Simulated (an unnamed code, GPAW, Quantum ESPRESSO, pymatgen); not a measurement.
# MnSi (Brownleeite): is the PBE cell converged?, part 2 of 2

A determination of MnSi (Brownleeite) (doi:10.1017/S0885715600017504, 1991; from the Crystallography Open Database) has the symmetry P2_13 by its coordinates and, in the standard setting, a = 4.5559 Å; the temperature isn't stated. Of 2 other database entries left by a screen for date, conditions and known doubts (one for each paper, copies merged, outliers from papers on other subjects dropped), 2 agree within 0.3 % on the edges; their volumes differ by -0.5 to +0.1 %. An edge of 4.5598 Å at 298 K is reported in arxiv:cond-mat/0702460. The calculations give a static lattice, without the thermal and zero-point expansion that the measured cell holds, so a cell somewhat smaller than measured can be the better one. Before PBE is judged against this, how far do numerical settings and the program move its result?

Plane-wave DFT relaxations.

So far. Step 4 (PBE, cutoff 600 eV): PBE, cutoff 600 eV: volume error -2.5 %, against -2.4 % for PBE; the edges move by 0.01 % at most. Step 5 (PBE, k-mesh 9×9×9): PBE, k-mesh 9×9×9: volume error -2.5 %, against -2.4 % for PBE; the edges move by 0.01 % at most.

## 6. PBE, norm-conserving

Level of this step: DFT, PBE, plane waves, norm-conserving default files, scalar-relativistic, ferromagnetic start, cell and ions relaxed at zero pressure, no thermal or zero-point expansion (unnamed code).

Norm-conserving potentials replace PAW as a check on the core treatment; they need a much higher cutoff.

File input.yaml:

```yaml
crystal:
  lattice:
    - [4.5559, 0.0, 0.0]
    - [0.0, 4.5559, 0.0]
    - [0.0, 0.0, 4.5559]
  atoms:
    - { symbol: Mn, position: [0.1395, 0.1395, 0.1395], spin: 4.0 }
    - { symbol: Mn, position: [0.3605, 0.8605, 0.6395], spin: 4.0 }
    - { symbol: Mn, position: [0.6395, 0.3605, 0.8605], spin: 4.0 }
    - { symbol: Mn, position: [0.8605, 0.6395, 0.3605], spin: 4.0 }
    - { symbol: Si, position: [0.8474, 0.8474, 0.8474] }
    - { symbol: Si, position: [0.6526, 0.1526, 0.3474] }
    - { symbol: Si, position: [0.3474, 0.6526, 0.1526] }
    - { symbol: Si, position: [0.1526, 0.3474, 0.6526] }
magnetization:
  spin_polarized: true
kpoints:
  mp_grid: { grid: [7, 7, 7] }
scf:
  occupations: { method: fermi_dirac, width: 0.05 }
hamiltonian:
  xc: pbe
  pseudopotentials: { kind: nc }
relax:
  f_tol: 0.01
  max_steps: 60
  cell: { stress_tol: 0.02 }
output:
  forces: true
  stress: true
```

On the command line:

```sh
$ dft run input.yaml --threads 4 --pin off --max-ram 16384MiB --backend cpu --events-out ev --progress --plain --runs-dir out
```

Numbers of over 12 decimals in the logs are rounded to 6 here.

What it wrote:

```text
[...]
Crystal: 8 atoms, lattice volume = 94.563 Å³
Basis set: ecut = 1306.14654 eV, 10131 PW (Γ), exchange–correlation on 108×108×108 points (8 copies of the dense FFT grid, shifted against one another)
Bands: 56, of which v1, the nominal top of the filled ones, is band 38 counted from 1 (37 counted from 0)
Symmetry: 12 space group operations
[...]
- { symbol: Mn, position: [0.363450, 0.863450, 0.636550] }
    - { symbol: Mn, position: [0.636550, 0.363450, 0.863450] }
    - { symbol: Mn, position: [0.863450, 0.636550, 0.363450] }
    - { symbol: Si, position: [0.845154, 0.845154, 0.845154] }
    - { symbol: Si, position: [0.654846, 0.154846, 0.345154] }
    - { symbol: Si, position: [0.345154, 0.654846, 0.154846] }
    - { symbol: Si, position: [0.154846, 0.345154, 0.654846] }
[key lines of the parts left out:]
SCF converged after 7 iterations
Magnetization: 3.9183 μB (39.9591 up, 36.0409 down)
Free energy (F): -12712.590318 eV
Fermi energy:    16.118365 eV
P = ⅓ Tr σ = -0.0086 GPa (-0.086 kbar)
```

Elapsed: 2.9 min, on 4 threads of Arm Neoverse V1, shared host; peak memory 1.3 GiB.

Conventional cell: a = 4.5179 Å (-0.83 %); volume 11.527 Å³ an atom; total moment 3.92 μB a primitive cell.

PBE, norm-conserving: volume error -2.5 %, against -2.4 % for PBE; the edges move by 0.01 % at most.

## 7. PBE (QE, GBRV)

Another program, Quantum ESPRESSO, with other potentials tests how much of the PBE result belongs to the implementation.

File pw.in:

```
&control
  calculation = 'vc-relax'
  pseudo_dir = './'
  outdir = './tmp'
  disk_io = 'none'
  tstress = .true.
  tprnfor = .true.
  forc_conv_thr = 3.89e-04
  etot_conv_thr = 1.0e-4
  nstep = 60
/
&system
  ibrav = 0
  nat = 8
  ntyp = 2
  ecutwfc = 40
  ecutrho = 240
  occupations = 'smearing'
  smearing = 'fd'
  degauss = 0.00367
  nspin = 2
  starting_magnetization(1) = 0.60
/
&electrons
  conv_thr = 4.0e-08
  mixing_beta = 0.4
  electron_maxstep = 120
/
&ions
/
&cell
  press_conv_thr = 0.15
/
ATOMIC_SPECIES
  Mn 54.938 mn_pbe_v1.5.uspp.F.UPF
  Si 28.085 si_pbe_v1.uspp.F.UPF
CELL_PARAMETERS angstrom
  4.55590000 0.00000000 0.00000000
  0.00000000 4.55590000 0.00000000
  0.00000000 0.00000000 4.55590000
ATOMIC_POSITIONS crystal
  Mn 0.13950000 0.13950000 0.13950000
  Mn 0.36050000 0.86050000 0.63950000
  Mn 0.63950000 0.36050000 0.86050000
  Mn 0.86050000 0.63950000 0.36050000
  Si 0.84740000 0.84740000 0.84740000
  Si 0.65260000 0.15260000 0.34740000
  Si 0.34740000 0.65260000 0.15260000
  Si 0.15260000 0.34740000 0.65260000
K_POINTS automatic
  7 7 7 0 0 0
```

On the command line:

```sh
$ OMP_NUM_THREADS=1 mpirun -n 4 pw.x -nk 4 -in pw.in > pw.x.log
```

What it wrote:

```text
Program PWSCF v.7.5 starts

     This program is part of the open-source Quantum ESPRESSO suite
     for quantum simulation of materials; please cite
         "P. Giannozzi et al., J. Phys.:Condens. Matter 21 395502 (2009);
         "P. Giannozzi et al., J. Phys.:Condens. Matter 29 465901 (2017);
         "P. Giannozzi et al., J. Chem. Phys. 152 154105 (2020);
          URL
[...]
0.00000000   0.00000177   0.00000000            0.00        0.26        0.00
   0.00000000   0.00000000   0.00000177            0.00        0.00        0.26

     Message from routine punch:
     Nothing written, as per user request (disk_io='none')

     [... timings left out ...]
=------------------------------------------------------------------------------=
   JOB DONE.
=------------------------------------------------------------------------------=
[key lines of the parts left out:]
!    total energy              =    -883.49084499 Ry
total magnetization       =     3.93 Bohr mag/cell
the Fermi energy is    16.0030 ev
convergence has been achieved in  18 iterations
```

Conventional cell: a = 4.5175 Å (-0.84 %); volume 11.524 Å³ an atom; total moment 3.93 μB a primitive cell.

PBE (QE, GBRV): volume error -2.5 %, against -2.4 % for PBE; the edges move by 0.02 % at most.

## 8. Side by side

| run | Δa (%) | ΔV (%) | largest atom shift from the start (Å) | wall time |
| --- | --- | --- | --- | --- |
| PBE | -0.82 | -2.4 | 0.024 | 46 s |
| PBE, k-mesh 4×4×4 | -0.81 | -2.4 | 0.024 | 17 s |
| PBE, cutoff 600 eV | -0.83 | -2.5 | 0.024 | 69 s |
| PBE, k-mesh 9×9×9 | -0.83 | -2.5 | 0.024 | 80 s |
| PBE, norm-conserving | -0.83 | -2.5 | 0.023 | 2.9 min |
| PBE (QE, GBRV) | -0.84 | -2.5 | 0.023 | – |

Shifts are changes of fractional coordinates times the final cell. The unnamed code times are on 4 threads of Arm Neoverse V1, shared host.

## 9. Outcome

```yaml
measured_volume: 11.820 Å³ an atom
pbe_base_settings: 11.531 Å³ an atom (-2.4 %)
range_over_the_runs_of_the_table: -2.5 to -2.4 %
```

In words: Among the runs of the table, settings and programs move the PBE volume by 0.1 points at most (PBE (QE, GBRV)) and single edges by 0.02 %, against a volume error of -2.4 % in the base run. A denser mesh and a higher cutoff move no edge by more than 0.01 %. Across programs and their potentials the volume differs by -0.1 points (PBE (QE, GBRV)); their own cutoffs and meshes weren't tested, so this compares set-ups and not programs. Thermal and zero-point motion add to the measured volume, from a few tenths of a percent in stiff or open networks to a few percent in soft salts, soft metals and crystals of the lightest elements. A static lattice lacks it, so the fair target lies below the measured volume, by an amount that wasn't calculated. The other entries differ from the reference by up to 0.5 % in volume. All magnetic runs start ferromagnetic and no other order was tried. Where the real compound is an antiferromagnet or a paramagnet, as most 3d oxides, halides and chalcogenides are, the errors mix the functional with the wrong order and are no fair test of it. The series held 20 more runs that this account leaves out, of which 7 used unsound settings on purpose and 1 other didn't finish. Their results may lie outside the ranges given here.

[Logs are printed without paths, hosts, clocks, repeated set-up lines and the standing remarks that a program may print on its own settings, such as how far it seeks lower states.]

[Hosts, paths, dates, database ids (printed as entryN), source tags and the programs' standing remarks are cut or masked in the printed files.]

[Quantum ESPRESSO's closing line is left out.]
